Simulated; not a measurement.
Entries from a set of simulations; values are calculated unless marked as measured.

BeCo (Pm-3m): from the cell to its phonons. Symmetry: Pm-3m, No. 221, cubic system. Conventional cell: a = 2.568 Å, b = 2.568 Å, c = 2.568 Å, α = 90.00°, β = 90.00°, γ = 90.00°. Be has 8 Co at 2.22 Å nearest. Nearest to Co lie 8 Be at 2.22 Å. Farther neighbours are not listed. The calculation used DFT PBEsol, scalar-relativistic, plane waves, PseudoDojo norm-conserving pseudopotentials, with cutoff 1306.15 eV, 16×16×16 k-mesh, 2×2×2 q-mesh, Gaussian occupations, smearing width 0.15 eV, collinear spin, starting moments 0 -0.45 μB in one of its runs. The space group (within 0.01 Å) is Pm-3m, the volume per atom is 8.46 Å³ and the electronic character is no gap on this mesh. The highest optical mode at the zone centre (no LO-TO term) is 543 cm⁻¹, the lowest optical zone-centre mode is 543 cm⁻¹ and the lowest mode on the q mesh (acoustic modes at Γ apart) is 124 cm⁻¹. The highest frequency on the path or at a solved wavevector is 543 cm⁻¹ and the imaginary modes on the 2×2×2 q mesh are none. The net magnetic moment of the cell as run is -0.391 μB. It took 2 runs, 4.8 min in all on 4 threads of Arm Neoverse V2, shared host (the runs of this entry). The structure is a minimum as far as tested: no mode is imaginary at the 4 irreducible wavevectors of the 2×2×2 mesh, and the softest away from the acoustic zeros lies at 124 cm⁻¹. The optical modes at Γ form one degenerate level at 543 cm⁻¹. The run is spin-polarised, with a total moment of -0.39 μB a cell (absolute 0.45). The program's warnings: eigensolver not converged. The magnetic state is the one that the run reached from its starting moments; a lower one was not ruled out. With no gap, or one that is small against the smearing, the frequencies hang on the k mesh and the smearing, most of all near Kohn anomalies. A phonon run warned that its eigensolver left some bands unconverged in a pass. The q mesh stands for a supercell only 5.1 Å across, so branches between the solved wavevectors are rough. These are harmonic frequencies at zero temperature: anharmonic shifts, linewidths and thermal expansion are left out.

[Hosts, paths, dates, database ids (printed as entryN), source tags and the programs' standing remarks are cut or masked in the printed files.]
